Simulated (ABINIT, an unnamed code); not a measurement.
**Bi2O3 (R-3c): bands and cutoff in G0W0 with ABINIT**

Aim: raise bands and screening cutoff together for Bi2O3 (R-3c) and follow gap and time.

Calculated with ABINIT 10.8.3; PBEsol and many-body steps on it, plane waves.

### Step 1. Set-up

The structure is trigonal, space group R-3c (No. 167). Conventional cell: a = 6.336 Å, b = 6.336 Å, c = 13.853 Å, α = 90.00°, β = 90.00°, γ = 120.00°. Bi has 6 O at 2.26 to 2.51 Å nearest. Nearest to O lie 4 Bi at 2.26 to 2.51 Å. Farther neighbours and most contacts between anions are not listed.

As a file:

```cif
data_structure
_symmetry_space_group_name_H-M 'P 1'
_symmetry_Int_Tables_number 1
_cell_length_a 5.8911
_cell_length_b 5.8911
_cell_length_c 5.8911
_cell_angle_alpha 65.067
_cell_angle_beta 65.067
_cell_angle_gamma 65.067
_cell_volume 160.56
loop_
_atom_site_label
_atom_site_type_symbol
_atom_site_fract_x
_atom_site_fract_y
_atom_site_fract_z
_atom_site_occupancy
Bi1 Bi 0.86514 0.86514 0.86514 1
Bi2 Bi 0.63486 0.63486 0.63486 1
Bi3 Bi 0.36514 0.36514 0.36514 1
Bi4 Bi 0.13486 0.13486 0.13486 1
O5 O 0.50224 0.99776 0.25000 1
O6 O 0.25000 0.50224 0.99776 1
O7 O 0.99776 0.25000 0.50224 1
O8 O 0.00224 0.75000 0.49776 1
O9 O 0.75000 0.49776 0.00224 1
O10 O 0.49776 0.00224 0.75000 1
```

The cell and positions are those that the Materials Project relaxed with its own functionals (PBE, PBE+U or r2SCAN), kept fixed. Spin-orbit coupling is left out unless a step names it.

### Step 2. Empty states on the mesh, 2×2×2 mesh, 470 bands

This step: ABINIT 10.8.3; DFT, PBEsol, plane waves, norm-conserving pseudopotentials.

The sums over transitions need many empty states on a uniform mesh; this step solves for them.

run.abi

```
acell 3*1.0 Angstrom
rprim 
  3.168184929186 1.829152421708 4.617593938700
  -3.168184929186 1.829152421708 4.617593938700
  0.000000000000 -3.658304843416 4.617593938700
ntypat 2
znucl 83 8
natom 10
typat 1 1 1 1 2 2 2 2 2 2
xred 
  0.865141990000 0.865141990000 0.865141990000
  0.634858010000 0.634858010000 0.634858010000
  0.365141990000 0.365141990000 0.365141990000
  0.134858010000 0.134858010000 0.134858010000
  0.502239760000 0.997760240000 0.250000000000
  0.250000000000 0.502239760000 0.997760240000
  0.997760240000 0.250000000000 0.502239760000
  0.002239760000 0.750000000000 0.497760240000
  0.750000000000 0.497760240000 0.002239760000
  0.497760240000 0.002239760000 0.750000000000
pp_dirpath "pseudos"
pseudos "Bi.upf, O.upf"
ecut 42
ngkpt 2 2 2
nshiftk 1
shiftk 0 0 0
kptopt 1
chksymbreak 0
iscf -2
irdden 1
istwfk *1
nband 470
nbdbuf 42
tolwfr 1e-09
nstep 60
prtvol 0
indata_prefix "in"
outdata_prefix "out"
tmpdata_prefix "tmp"
```

On the command line:

```sh
$ OMP_NUM_THREADS=1 mpirun -n 8 abinit run.abi > log
```

Numbers of over 12 decimals in the logs are rounded to 6 here.

The program printed:

```text
.Version 10.8.3 of ABINIT. v10.8.2 released Aug 2026.

 Symmetries : space group R-3 c (#167); Bravais hR (rhombohedral)
[... echo of the input left out ...]
== DATASET  1 ==================================================================
-   mpi_nproc: 8, omp_nthreads: 1 (-1 if OMP is not activated)
-    --> not optimal distribution: autoparal keyword recommended in input file <--

--- !DatasetInfo
iteration_state: {dtset: 1, }
dimensions: {natom: 10, nkpt: 4, mband: 470, nsppol: 1, nspinor: 1, nspden: 1, mpw: 14120, }
cutoff_energies: {ecut:  42.0, pawecutdg:  -1.0, }
[...]
3.77111    3.77111    3.77221    3.77226    3.78889    3.78891    3.79901    3.80275
   3.80495    3.80506    3.81516    3.81542    3.82214    3.82840    3.82854    3.82904
   3.83788    3.84384    3.85158    3.85175    3.85214    3.90094
 prteigrs : prtvol=0 or 1, do not print more k-points.

== END DATASET(S) ==============================================================
================================================================================

 -outvars: echo values of variables after computation  --------
            nband         470
             nkpt           4
          spgroup         167
 [... the other variables as echoed above ...]

 Calculation completed.
```

The job ended after 7.7 min (8 MPI ranks of Arm Neoverse V2, shared host; peak memory 1.5 GiB).

This step gave:

```
gap                                                           : 2.379 eV
k of the valence top                                          : 0, 0, 0
k of the conduction bottom                                    : 0.5, 0.5, 0
least direct gap                                              : 2.762 eV
k points computed                                             : 4
lowest point of the top converged band, above the valence top : 89.6768 eV
```

On this mesh the gap is 2.379 eV.

The density comes from a self-consistent run that is not shown.

### Step 3. Screening, 2×2×2 mesh, 109 bands, screening to 76.2 eV

The RPA dielectric matrix is built and inverted for each q.

This step: RPA screening on PBEsol, plane waves, norm-conserving pseudopotentials.

run.abi, as its differences from that of step 2:

```diff
@@ -28,10 +28,11 @@
 chksymbreak 0
-iscf -2
-irdden 1
 istwfk *1
-nband 470
-nbdbuf 42
-tolwfr 1e-09
-nstep 60
-prtvol 0
+occopt 1
+irdwfk 1
+optdriver 3
+nband 109
+ecuteps 2.8
+inclvkb 2
+awtr 1
+symchi 1
 indata_prefix "in"
```

The program printed:

```text
.Version 10.8.3 of ABINIT. v10.8.2 released Aug 2026.

 Symmetries : space group R-3 c (#167); Bravais hR (rhombohedral)
[... echo of the input left out ...]
== DATASET  1 ==================================================================
-   mpi_nproc: 8, omp_nthreads: 1 (-1 if OMP is not activated)

--- !DatasetInfo
iteration_state: {dtset: 1, }
dimensions: {natom: 10, nkpt: 4, mband: 109, nsppol: 1, nspinor: 1, nspden: 1, mpw: 14120, }
cutoff_energies: {ecut:  42.0, pawecutdg:  -1.0, }
electrons: {nelect:   1.28000000E+02, charge:   0.00000000E+00, occopt:   1.00000000E+00, tsmear:   1.00000000E-02, }

 SCREENING: Calculation of the susceptibility and dielectric matrices

 Based on a program developped by R.W. Godby, V. Olevano, G. Onida, and L. Reining.
 Incorporated in ABINIT by V. Olevano, G.-M. Rignanese, and M. Torrent.
.Using double precision arithmetic ; gwpc =  8

[... cell and pseudopotentials left out ...]
--------------------------------------------------------------------------------

 ==== K-mesh for the wavefunctions ====
 Number of points in the irreducible wedge :     4
[... list of points left out ...]
 Together with 12 symmetry operations and time-reversal symmetry
 yields     8 points in the full Brillouin Zone.

 ==== Q-mesh for the screening function ====
 Number of points in the irreducible wedge :     4
[... list of points left out ...]
 Together with 12 symmetry operations and time-reversal symmetry
 yields     8 points in the full Brillouin Zone.

 setmesh: FFT mesh size selected  =    48x   48x   48
          total number of points  =       110592

 vcoul_init : cutoff-mode = AUXILIARY_FUNCTION
 q-points for optical limit:   1
     1)      0.000010    0.000020    0.000030

- screening: taking advantage of time-reversal symmetry
- Maximum band index for partially occupied states nbvw = 64
- Remaining bands to be divided among processors   nbcw = 45
- Number of bands treated by each node ~5

 Number of electrons calculated from density =  128.0000; Expected =  128.0000
 average of density, n =  0.118137
 r_s =    1.2643
 omega_plasma =   33.1550 [eV]

 calculating chi0 at frequencies [eV] :
  1    0.000000E+00    0.000000E+00
  2    0.000000E+00    3.315497E+01

--------------------------------------------------------------------------------
  q-point number  1        q = ( 0.000000, 0.000000, 0.000000) [r.l.u.]
--------------------------------------------------------------------------------
[... chi0 elements left out ...]
 For q-point:  0.000010 0.000020 0.000030
  dielectric constant =   6.9562
  dielectric constant without local fields =   7.6561

  Average fulfillment of the sum rule on Im[epsilon] for q-point    1 :     21.56  [%]
[... wings left out ...]
  q-point number  2        q = ( 0.500000, 0.000000, 0.000000) [r.l.u.]
--------------------------------------------------------------------------------
[... chi0 elements left out ...]
  Average fulfillment of the sum rule on Im[epsilon] for q-point    2 :     27.59  [%]

 [... 2 further q-points ...]
```

The job ended after 38 s (8 MPI ranks; peak memory 5.8 GiB; 5 min of CPU time).

Numbers from this step:

```
ε∞ with local fields, on this mesh, along the program's q direction : 6.956
the same without local fields                                       : 7.656
plasma frequency                                                    : 33.16 eV
plane waves in the screening matrix                                 : 241
```

Local fields lower ε∞ by 9 %. On a Γ-centred mesh this coarse the value itself is usually too large, while a short band sum pulls it down.

### Step 4. 109 bands, 76.2 eV

The self-energy is evaluated for the states that the input lists, and the levels follow from it, in one-shot runs by the linearised quasiparticle equation.

This step: G0W0 on PBEsol, plane waves, norm-conserving pseudopotentials.

run.abi, as its differences from that of step 3:

```diff
@@ -31,8 +31,19 @@
 irdwfk 1
-optdriver 3
+optdriver 4
 nband 109
+gwcalctyp 0
+ecutsigx 42
+symsigma 1
+nkptgw 3
+kptgw 
+  0.0000000000 0.0000000000 0.0000000000
+  0.5000000000 0.5000000000 0.0000000000
+  0.5000000000 0.5000000000 0.5000000000
+bdgw 
+  63 66
+  63 66
+  63 66
 ecuteps 2.8
-inclvkb 2
-awtr 1
-symchi 1
+irdscr 1
+ppmodel 1
 indata_prefix "in"
```

The program printed:

```text
.Version 10.8.3 of ABINIT. v10.8.2 released Aug 2026.

 Symmetries : space group R-3 c (#167); Bravais hR (rhombohedral)
[... echo of the input left out ...]
== DATASET  1 ==================================================================
-   mpi_nproc: 8, omp_nthreads: 1 (-1 if OMP is not activated)

--- !DatasetInfo
iteration_state: {dtset: 1, }
dimensions: {natom: 10, nkpt: 4, mband: 109, nsppol: 1, nspinor: 1, nspden: 1, mpw: 14120, }
cutoff_energies: {ecut:  42.0, pawecutdg:  -1.0, }
electrons: {nelect:   1.28000000E+02, charge:   0.00000000E+00, occopt:   1.00000000E+00, tsmear:   1.00000000E-02, }

 SIGMA: Calculation of the GW corrections

 Based on a program developped by R.W. Godby, V. Olevano, G. Onida, and L. Reining.
 Incorporated in ABINIT by V. Olevano, G.-M. Rignanese, and M. Torrent.
.Using double precision arithmetic ; gwpc =  8

[... cell and pseudopotentials left out ...]
--------------------------------------------------------------------------------

 ==== K-mesh for the wavefunctions ====
 Number of points in the irreducible wedge :     4
[... list of points left out ...]
 Together with 12 symmetry operations and time-reversal symmetry
 yields     8 points in the full Brillouin Zone.

 ==== Q-mesh for screening function ====
 Number of points in the irreducible wedge :     4
[... list of points left out ...]
 Together with 12 symmetry operations and time-reversal symmetry
 yields     8 points in the full Brillouin Zone.

 vcoul_init : cutoff-mode = AUXILIARY_FUNCTION
 q-points for optical limit:   1
     1)      0.000010    0.000020    0.000030
 setmesh: FFT mesh size selected  =    72x   72x   72
          total number of points  =       373248

 Number of electrons calculated from density =  128.0000; Expected =  128.0000
 average of density, n =  0.118137
 r_s =    1.2643
 omega_plasma =   33.1550 [eV]

 === KS Band Gaps ===
  >>>> For spin  1
   Minimum direct gap =   2.7622 [eV], located at k-point      :   0.5000  0.5000  0.5000
   Fundamental gap    =   2.3789 [eV], Top of valence bands at :   0.0000  0.0000  0.0000
                                       Bottom of conduction at :   0.5000  0.5000  0.0000
 SIGMA fundamental parameters:
 PLASMON POLE MODEL  1
 number of plane-waves for SigmaX                14101
 number of plane-waves for SigmaC and W            241
 number of plane-waves for wavefunctions         14101
 number of bands                                   109
 number of independent spin polarizations            1
 number of spinorial components                      1
 number of k-points in IBZ                           4
 number of q-points in IBZ                           4
 number of symmetry operations                      12
 number of k-points in BZ                            8
 number of q-points in BZ                            8
 number of frequencies for dSigma/dE                 9
 frequency step for dSigma/dE [eV]                0.25
 number of omega for Sigma on real axis              0
 max omega for Sigma on real axis  [eV]           0.00
 zcut for avoiding poles [eV]                     0.10

 EPSILON^-1 parameters (SCR file):
 dimension of the eps^-1 matrix on file            241
 dimension of the eps^-1 matrix used               241
 number of plane-waves for wavefunctions         14101
 number of bands                                   109
 number of q-points in IBZ                           4
 number of frequencies                               2
 number of real frequencies                          1
 number of imag frequencies                          1

 matrix elements of self-energy operator (all in [eV])

 Perturbative Calculation

--- !SelfEnergy_ee
iteration_state: {dtset: 1, }
kpoint     : [   0.000,    0.000,    0.000, ]
spin       : 1
KS_gap     :    3.367
QP_gap     :    4.312
Delta_QP_KS:    0.945
data: !SigmaeeData |
     Band     E0 <VxcDFT>   SigX SigC(E0)      Z dSigC/dE  Sig(E)    E-E0       E
       63   7.460 -19.087 -22.818   4.532   0.766  -0.305 -18.474   0.613   8.073
       64   7.954 -19.880 -23.532   4.567   0.763  -0.310 -19.181   0.698   8.652
       65  11.320 -13.601  -9.271  -2.344   0.828  -0.208 -11.958   1.644  12.964
       66  11.320 -13.601  -9.271  -2.344   0.828  -0.208 -11.958   1.644  12.964

--- !SelfEnergy_ee
iteration_state: {dtset: 1, }
kpoint     : [   0.500,    0.500,    0.000, ]
spin       : 1
KS_gap     :    2.783
QP_gap     :    3.468
Delta_QP_KS:    0.685
data: !SigmaeeData |
     Band     E0 <VxcDFT>   SigX SigC(E0)      Z dSigC/dE  Sig(E)    E-E0       E
       63   7.487 -19.284 -22.830   4.389   0.767  -0.303 -18.637   0.647   8.135
       64   7.550 -19.338 -22.524   4.111   0.773  -0.294 -18.623   0.715   8.265
[...]
--- !SelfEnergy_ee
iteration_state: {dtset: 1, }
kpoint     : [   0.500,    0.500,    0.500, ]
spin       : 1
KS_gap     :    2.762
QP_gap     :    3.634
Delta_QP_KS:    0.872
data: !SigmaeeData |
     Band     E0 <VxcDFT>   SigX SigC(E0)      Z dSigC/dE  Sig(E)    E-E0       E
[...]
64   7.663 -19.434 -23.183   4.589   0.765  -0.307 -18.791   0.643   8.306
       65  10.425 -13.500  -9.462  -2.214   0.830  -0.204 -11.985   1.515  11.940
       66  10.425 -13.500  -9.462  -2.214   0.830  -0.204 -11.985   1.515  11.940

== END DATASET(S) ==============================================================
================================================================================

 -outvars: echo values of variables after computation  --------
           etotal      0.0000000000E+00
            nband         109
             nkpt           4
          spgroup         167
 [... the other variables as echoed above ...]

 Calculation completed.
```

Elapsed: 7.6 s, on 8 MPI ranks; peak memory 3.4 GiB.

This step gave:

* G0W0 gap on the points computed: 3.081 eV
* starting gap on the mesh: 2.379 eV
* k of the valence top: 0, 0, 0
* k of the conduction bottom: 0.5, 0.5, 0
* Z at the valence top: 0.763
* Z at the conduction bottom: 0.823
* least direct G0W0 gap on the computed points: 3.468 eV

The gap on the mesh goes from 2.38 eV to 3.08 eV, a correction of +0.70 eV.

### Step 5. Screening, 2×2×2 mesh, 212 bands, screening to 141.5 eV

This step: RPA screening on PBEsol, plane waves, norm-conserving pseudopotentials.

run.abi, as its differences from that of step 4:

```diff
@@ -31,19 +31,8 @@
 irdwfk 1
-optdriver 4
-nband 109
-gwcalctyp 0
-ecutsigx 42
-symsigma 1
-nkptgw 3
-kptgw 
-  0.0000000000 0.0000000000 0.0000000000
-  0.5000000000 0.5000000000 0.0000000000
-  0.5000000000 0.5000000000 0.5000000000
-bdgw 
-  63 66
-  63 66
-  63 66
-ecuteps 2.8
-irdscr 1
-ppmodel 1
+optdriver 3
+nband 212
+ecuteps 5.2
+inclvkb 2
+awtr 1
+symchi 1
 indata_prefix "in"
```

The program printed:

```text
.Version 10.8.3 of ABINIT. v10.8.2 released Aug 2026.

 Symmetries : space group R-3 c (#167); Bravais hR (rhombohedral)
[... echo of the input left out ...]
== DATASET  1 ==================================================================
-   mpi_nproc: 8, omp_nthreads: 1 (-1 if OMP is not activated)

--- !DatasetInfo
iteration_state: {dtset: 1, }
dimensions: {natom: 10, nkpt: 4, mband: 212, nsppol: 1, nspinor: 1, nspden: 1, mpw: 14120, }
cutoff_energies: {ecut:  42.0, pawecutdg:  -1.0, }
electrons: {nelect:   1.28000000E+02, charge:   0.00000000E+00, occopt:   1.00000000E+00, tsmear:   1.00000000E-02, }

 SCREENING: Calculation of the susceptibility and dielectric matrices

 Based on a program developped by R.W. Godby, V. Olevano, G. Onida, and L. Reining.
 Incorporated in ABINIT by V. Olevano, G.-M. Rignanese, and M. Torrent.
.Using double precision arithmetic ; gwpc =  8

[... cell and pseudopotentials left out ...]
--------------------------------------------------------------------------------

 ==== K-mesh for the wavefunctions ====
 Number of points in the irreducible wedge :     4
[... list of points left out ...]
 Together with 12 symmetry operations and time-reversal symmetry
 yields     8 points in the full Brillouin Zone.

 ==== Q-mesh for the screening function ====
 Number of points in the irreducible wedge :     4
[... list of points left out ...]
 Together with 12 symmetry operations and time-reversal symmetry
 yields     8 points in the full Brillouin Zone.

 setmesh: FFT mesh size selected  =    48x   48x   48
          total number of points  =       110592

 vcoul_init : cutoff-mode = AUXILIARY_FUNCTION
 q-points for optical limit:   1
     1)      0.000010    0.000020    0.000030

- screening: taking advantage of time-reversal symmetry
- Maximum band index for partially occupied states nbvw = 64
- Remaining bands to be divided among processors   nbcw = 148
- Number of bands treated by each node ~18

 Number of electrons calculated from density =  128.0000; Expected =  128.0000
 average of density, n =  0.118137
 r_s =    1.2643
 omega_plasma =   33.1550 [eV]

 calculating chi0 at frequencies [eV] :
  1    0.000000E+00    0.000000E+00
  2    0.000000E+00    3.315497E+01

--------------------------------------------------------------------------------
  q-point number  1        q = ( 0.000000, 0.000000, 0.000000) [r.l.u.]
--------------------------------------------------------------------------------
[... chi0 elements left out ...]
 For q-point:  0.000010 0.000020 0.000030
  dielectric constant =   6.9229
  dielectric constant without local fields =   7.8596

  Average fulfillment of the sum rule on Im[epsilon] for q-point    1 :     53.70  [%]
[... wings left out ...]
  q-point number  2        q = ( 0.500000, 0.000000, 0.000000) [r.l.u.]
--------------------------------------------------------------------------------
[... chi0 elements left out ...]
  Average fulfillment of the sum rule on Im[epsilon] for q-point    2 :     60.34  [%]

 [... 2 further q-points ...]
```

Elapsed: 2.1 min, on 8 MPI ranks; peak memory 7 GiB; 17 min of CPU time.

Numbers from this step:

* ε∞ with local fields, on this mesh, along the program's q direction: 6.923
* the same without local fields: 7.860
* plasma frequency: 33.16 eV
* plane waves in the screening matrix: 609

(Continued in part 2 of 2.)

[Paths, hosts, dates, memory and timing lines, banners, echoed tables and standing remarks are left out of the program output.]

[Logs are printed without paths, hosts, clocks, repeated set-up lines and the standing remarks that a program may print on its own settings, such as how far it seeks lower states.]

[Runs of the session that timed out or met a known fault of the program may be left out.]

[Hosts, paths, dates, database ids (printed as entryN), source tags and the programs' standing remarks are cut or masked in the printed files.]

[G0W0 gaps are taken among the corrected bands and points alone; a level outside them can change the order at an edge.]

[Where the unnamed code stands beside ABINIT at settings called matched, ABINIT's density can come from a denser mesh and the files from another edition; pairs whose starting gaps differed by over 0.03 eV were left out, so agreement reads better than it is.]
